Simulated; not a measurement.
# V_Zn in ZnO (P6_3mc), charge +1, part 2 of 2

Aim: the structure, spin and electronic states of V_Zn in ZnO (P6_3mc) with charge +1. The model is a cell of 72 host atoms with 1 Zn taken out.

Plane-wave PAW DFT, r2SCAN; relaxation and single points of a defect supercell at fixed charge in a uniform background.

So far: The starting structure; Relaxing the atoms, r2SCAN.

### 3. Single point

Level of this step: plane-wave PAW DFT, r2SCAN; single point of a charged defect supercell on the structure relaxed with r2SCAN; PAW set soft_1.

Defect states can disperse in a cell of this size, so the energy is taken again at a 2×2×2 shifted mesh, on the relaxed structure. This run also reports how far each state near the gap is spread, and the spin density at the nuclei.

The sampling is now a 2×2×2 shifted mesh.

Input file qp1_M3.point/input.yaml:

```yaml
crystal:
  checkpoint: "../qp1_M3.relax.run"
  host: checkpoint
total_charge: 1
basis:
  ecutwfc: 500
  xc_grid: 2
hamiltonian:
  xc: r2scan
  pseudopotentials: { kind: paw, paw: { folder: soft_1 } }
kpoints:
  mp_grid: { grid: [2, 2, 2], shift: [0.5, 0.5, 0.5] }
magnetization:
  spin_polarized: true
  initial_magnetization: 3
  spin_locking: { lock_magnetization: hard }
scf:
  occupations: { method: fermi_dirac, width: 0.01 }
  max_iter: 60
output:
  forces: true
  eigenvalues: true
  charged_corrections:
    epsilon: [5.3, 5.3, 5.34]
    static_epsilon: [10.07, 10.07, 10.93]
    defect_position: [0.444444, 0.555556, 0.500209]
  eigenstates: { localisation: true }
  populations: true
  efg: {}
checkpoint:
  read: "../qp1_M3.relax.run"
  write: "../qp1_M3.point.run"
  compress: false
  write_wavefunctions: false
  write_every: 100000
```

Run with:

```bash
> dft run input.yaml --threads 4 --pin off --max-ram 15073MiB --backend cpu --events-out ev --progress --plain --runs-dir out
```

Numbers of over 12 decimals in the logs are rounded to 6 here.

The log of the run:

```text
[...]
crystal.checkpoint: the structure is that of <dir>, a `relax` run, at its step 6: its result, under r2scan at a charge of 1 e; 71 atoms read, 0 with a starting moment; crystal.structure_sha256 for this input is
[...]
Crystal: 71 atoms, lattice volume = 850.248 Å³
Basis set: ecut = 500 eV, 21561 PW (Γ), exchange–correlation on 144×144×160 points (8 copies of the dense FFT grid, shifted against one another)
Bands: 390, of which v1, the nominal top of the filled ones, is band 318 counted from 1 (317 counted from 0)
Symmetry: 1 space group operations
[...]
k-points: 4 of 8 (time reversal used)
[...]
Stability of the state it starts from, as read at its close in the collinear treatment: not read, because the mixer in use, unlike msr1, does not test its closes by its own steps (another_mixer); its run was given moments
Starting moments: Σ|m| = 3 μB on 71 of 71 sites; this step starts from the density that it was given
[...]
SCF iter   1: F=—  HF=-136892.219307 eV  |F-HF|=—  |Δ(HF+E_count)|=         —  Δρ=3.00e-3 (↑5.82e-4 ↓3.00e-3)  dr2=7.48e-2  dr2_τ=1.14e-3  dr2_m=1.99e-2  M=3.000 μB ∫|m|=3.603 μB  β_m=1.20  ethr=1.17e-5  ⟨swp⟩=4.5  Hψ=20753  notcnv=0
[...]
spin=Collinear: Kerker preconditioning applied to the charge; magnetization (m = ρ↑ − ρ↓) channel mixes plain (no charge-response kernel on spin).
SCF iter   2: F=—  HF=-136892.224397 eV  |F-HF|=—  |Δ(HF+E_count)|=   5.09e-3  Δρ=1.85e-3 (↑9.85e-4 ↓1.85e-3)  dr2=8.31e-2  dr2_τ=2.76e-4  dr2_m=2.12e-3  M=3.000 μB ∫|m|=3.605 μB  β_m=1.20  ethr=1.17e-5  ⟨swp⟩=2.8  Hψ=6118  notcnv=0  κ⁻¹=1.0e0(r=1)
[...]
SCF iter  25: F=-136892.228427 eV  HF=-136892.228427 eV  |F-HF|=1.67e-8  |Δ(HF+E_count)|=   1.86e-9  Δρ=9.06e-7 (↑6.74e-7 ↓9.06e-7)  dr2=2.76e-8  dr2_τ=1.11e-10  dr2_m=4.80e-10  M=3.000 μB ∫|m|=3.606 μB  ethr=7.03e-12  ⟨swp⟩=2.2  Hψ=5696  notcnv=0
SCF 1 converged in 25 iterations: F = -136892.228427 eV  dr2 = 2.76e-8
[...]
this state was not tested for a lower state beside it, because the mixer in use, unlike msr1, does not test its closes by its own steps (another_mixer; see scf.mixing.algorithm and scf.lower_state_search)
SCF converged after 25 iterations
Magnetization: 3.0000 μB (319.0000 up, 316.0000 down)
Absolute magnetization: 3.6211 μB (∫|ρ↑−ρ↓|, with the PAW one-centre terms)
[...]
Per-site moments (μB) at R_I (Å): [(0.00810403, 0.812244), (0.012400, 0.812045), (0.025045, 0.810564), [... 68 left out ...]
Free energy (F): -136892.228427 eV
[...]
Internal energy: -136892.222013 eV  (E = F + TS)
E sigma→0 (E₀):  -136892.225220 eV
Entropy (-TS):   -0.006414 eV (-0.090 meV/atom)
Fermi energy:    6.402284 (↑ 7.569510, ↓ 6.383045) eV
[...]
--- Forces (eV/Å), atoms counted from 1 ---
  atom   1  Zn    -0.00419202    -0.01040969     0.00215404
  atom   2  Zn     0.00648336     0.02924932    -0.00200465
  [... 6 atoms left out ...]
  atom   9  Zn     0.01490467    -0.02173956    -0.05451942
  [... 1 atom left out ...]
  atom  11  O      0.05321746    -0.07086147    -0.01143868
  [... 1 atom left out ...]
  atom  13  Zn     0.05305469     0.02693046    -0.02039489
  [... 19 atoms left out ...]
  atom  33  Zn    -0.00581615    -0.01598000    -0.02099781
  [... 1 atom left out ...]
  atom  35  O      0.00893894    -0.00582477     0.00467122
  [... 1 atom left out ...]
  atom  37  Zn    -0.07871767     0.03629423    -0.02064281
  [... 1 atom left out ...]
  atom  39  O      0.00258450    -0.00031265     0.05664923
  atom  40  Zn     0.00416015     0.02229777    -0.04188624
  [... 1 atom left out ...]
  atom  42  O      0.00728545     0.02590856     0.03843185
  [... 1 atom left out ...]
  atom  44  Zn     0.02625388    -0.05870096    -0.03531943
  [... 27 atoms left out ...]
  max |Σ_I F_I| component: 5.75e-3 eV/Å
--- PAW observables at the nuclei: V_zz in 10²¹ V/m², potentials from the cell's mean, atoms counted from 1 ---
  [... 16 lines on atoms farther from the defect left out ...]
  atom   9  Zn V_zz =    -2.092836   η = 0.1248   by run symmetry: allowed
            electrostatic potential = -3945.253065 V   contact ρ = 169866.312989 e/Å³   contact ρ_s (e/Å³): all electrons -0.573154, valence -0.530270
  [... 2 lines on atoms farther from the defect left out ...]
  atom  11  O  V_zz =    +2.160280   η = 0.1398   by run symmetry: allowed
[...]
atom  13  Zn V_zz =    +2.594516   η = 0.8620   by run symmetry: allowed
[...]
atom  33  Zn V_zz =    -1.845044   η = 0.0959   by run symmetry: allowed
[...]
atom  35  O  V_zz =    +2.725366   η = 0.2004   by run symmetry: allowed
[...]
atom  37  Zn V_zz =    +2.571536   η = 0.9255   by run symmetry: allowed
[...]
atom  39  O  V_zz =    -0.449995   η = 0.9285   by run symmetry: allowed
[...]
atom  40  Zn V_zz =    -1.967706   η = 0.0258   by run symmetry: allowed
[...]
atom  42  O  V_zz =    +2.455713   η = 0.0664   by run symmetry: allowed
[...]
atom  44  Zn V_zz =    +2.511340   η = 0.8980   by run symmetry: allowed
[...]
F Makov-Payne    = n/a  (the rows are of the electrons' constant alone; dft place-levels tells what screens the charge)
[...]
--- Band table (eV; the first three rows and the last of 8) ---
[...]
[... further k-points left out ...]
--- Löwdin populations: 71 sites ---
  site symbol       q [e]    m [muB]
     0     Zn     10.5098     0.0037
     1     Zn     10.5061     0.0059
  [... 6 atoms left out ...]
     8     Zn     10.4866     0.0146
  [... 1 atom left out ...]
    10      O      7.1343     0.3399
  [... 1 atom left out ...]
    12     Zn     10.4859     0.0147
  [... 19 atoms left out ...]
    32     Zn     10.4856     0.0148
  [... 1 atom left out ...]
    34      O      7.1250     0.3564
  [... 1 atom left out ...]
    36     Zn     10.4854     0.0150
  [... 1 atom left out ...]
    38      O      7.1570     0.2938
    39     Zn     10.4852     0.0153
  [... 1 atom left out ...]
    41      O      7.1278     0.3506
  [... 1 atom left out ...]
    43     Zn     10.4860     0.0147
  [... 27 atoms left out ...]
  spilling = 0.008936 (of n_electrons = 635.000000)
```

The job ended after 10 min (4 threads of Arm Neoverse V2, shared host; peak memory 8.1 GiB).

Under r2SCAN at a 2×2×2 shifted mesh the largest force component on this structure is 0.08 eV/Å.

States next to the filling edge at the first k-point, on the run's own zero (eigenstates.tsv). The participation number counts the atoms that a state is spread over, of 71; bands count from 0.

```csv
spin,band,energy (eV),occupation,participation,largest share on,share
down,311,6.160,1.00,50.9,O35,0.06
down,312,6.187,1.00,56.0,O16,0.04
down,313,6.209,1.00,44.9,O39,0.05
down,314,6.257,1.00,44.9,O42,0.08
down,315,6.330,0.99,31.7,O11,0.12
down,316,6.375,0.69,33.8,O11,0.11
down,317,6.507,0.00,11.2,O39,0.25
down,318,6.623,0.00,10.6,O35,0.23
down,319,9.356,0.00,69.7,O54,0.02
down,320,10.183,0.00,58.7,O62,0.02
down,321,10.292,0.00,57.6,Zn34,0.03
up,313,6.080,1.00,52.0,O66,0.04
up,314,6.088,1.00,56.2,O43,0.04
up,315,6.103,1.00,53.5,O16,0.04
up,316,6.120,1.00,57.2,O59,0.03
up,317,6.253,1.00,61.8,O3,0.02
up,318,6.315,1.00,61.9,O71,0.02
up,319,9.298,0.00,69.8,O54,0.02
up,320,10.131,0.00,58.7,O62,0.02
up,321,10.231,0.00,57.5,Zn34,0.03
up,322,10.477,0.00,67.0,O4,0.02
up,323,11.063,0.00,56.3,O19,0.02
```

Valence electrons by atom (Löwdin), nearest atoms first, with the excess over far atoms of the same element, which can also hold differences between inequivalent host sites (the log counts sites from 0):

```csv
atom,distance from the centre (Å),electrons,excess
O39,2.15,7.157,-0.132
O42,2.16,7.128,-0.161
O35,2.16,7.125,-0.164
O11,2.17,7.134,-0.155
Zn40,3.17,10.485,-0.022
Zn9,3.18,10.487,-0.021
Zn37,3.18,10.485,-0.022
Zn33,3.18,10.486,-0.022
```

The largest moments in the atoms' spheres: O35 0.30, O42 0.30, O11 0.29, O39 0.25, O58 0.11, O27 0.10 μB.

Contact couplings A = (2/3) μ0 ge μB gN μN ρs / (2S h), for each element's most abundant magnetic isotope:

```
atom  isotope  distance from the centre (Å)  contact spin density (e/Å³)  A (MHz)
 O35      17O                          2.16                        0.367    -11.0
 O42      17O                          2.16                        0.363    -10.9
 O11      17O                          2.17                        0.351    -10.5
Zn61     67Zn                          3.21                       -0.694     -9.6
Zn30     67Zn                          3.21                       -0.683     -9.5
Zn45     67Zn                          3.22                       -0.674     -9.3
Zn14     67Zn                          3.22                       -0.673     -9.3
 O39      17O                          2.15                        0.310     -9.3
Zn69     67Zn                          3.22                       -0.641     -8.9
 Zn6     67Zn                          3.22                       -0.631     -8.7
```

From the caveats of place-levels on the r2SCAN run of this state at a 2×2×2 shifted mesh, each cut to its opening words:

- charge +1 (3 μB): it parts from the run at its places by a charge that spreads by about 2.6 Å along one vector (1.8 Å or more is wide), by its potential at epsilon [5.3, 5.3, [...]
- charge +1 (3 μB): a band-filling correction moves a carrier to the host's band edge, which changes its energy by -0.212 eV
- charge +1 (3 μB): its moments are held at its close (magnetization.spin_locking), by a field of 0.019 eV a Bohr magneton, and its energy and levels are of the state that this [...]
- charge +1 (3 μB): flagged: stability check not made

### 4. Results

| Property | Result |
| --- | --- |
| charge | +1 |
| total moment | 3.00 μB, locked in the input |
| energy gained in the first finished relaxation of this state as set up | 1.37 eV, from the randomly displaced start |
| largest displacement from the ideal sites | 0.20 Å |
| atoms nearest to the centre | O 2.15, O 2.16, O 2.16, O 2.17, Zn 3.17, Zn 3.18, Zn 3.18, Zn 3.18, Zn 3.18, Zn 3.18, Zn 3.21, Zn 3.21, Zn 3.22, Zn 3.22 Å |
| states at the filling edge | filled in part |
| largest moment in an atom's sphere | 0.30 μB on O35; 2 others come within a tenth of that |

At charge +1 the cell relaxes by 1.37 eV from its start (a figure that depends in part on that start) in its first finished relaxation; after the last one (r2SCAN) atoms stand up to 0.20 Å from the ideal sites. place-levels (r2SCAN) holds charge +1 at 3 μB (lowest) and 1 μB (0.03 eV over the lowest), and puts (+1/0) at 0.00 eV (with band filling) above the valence top, with a gap of 1.23 eV. The energy fell by 1.365 eV from the randomly displaced start; against the sites as typed, O35 ends farthest off, by 0.20 Å, once the mean shift is taken out. Against a neutral run at the same places, place-levels reads the difference in charge as wide (2.59 Å where it is widest against the cell, wide from 1.81 Å); the carrier so read can be that of either run. Under r2SCAN at a 2×2×2 shifted mesh, some levels at the filling edge are filled in part, under a smearing of 0.01 eV. Under r2SCAN at a 2×2×2 shifted mesh, the place-levels run that reads this state adds a band-filling term of -0.21 eV, which it does where it finds carriers beyond a band edge of the host. Under r2SCAN the spin or a carrier reads as spread out; as far as it is, those hyperfine couplings shrink as the cell grows and aren't those of a centre alone. What this leaves open: r2SCAN makes the gap too small and tends to spread out bound carriers.

[Logs are printed without paths, hosts, clocks, repeated set-up lines and the standing remarks that a program may print on its own settings, such as how far it seeks lower states.]

[Hosts, paths, dates, database ids (printed as entryN), source tags and the programs' standing remarks are cut or masked in the printed files.]

[A defect's name tells the site on which it was built; relaxed atoms can leave that site.]

[For some hosts the program warned that the k-mesh of the response run may be too coarse for force constants and the static dielectric constant; such warnings are not shown here.]
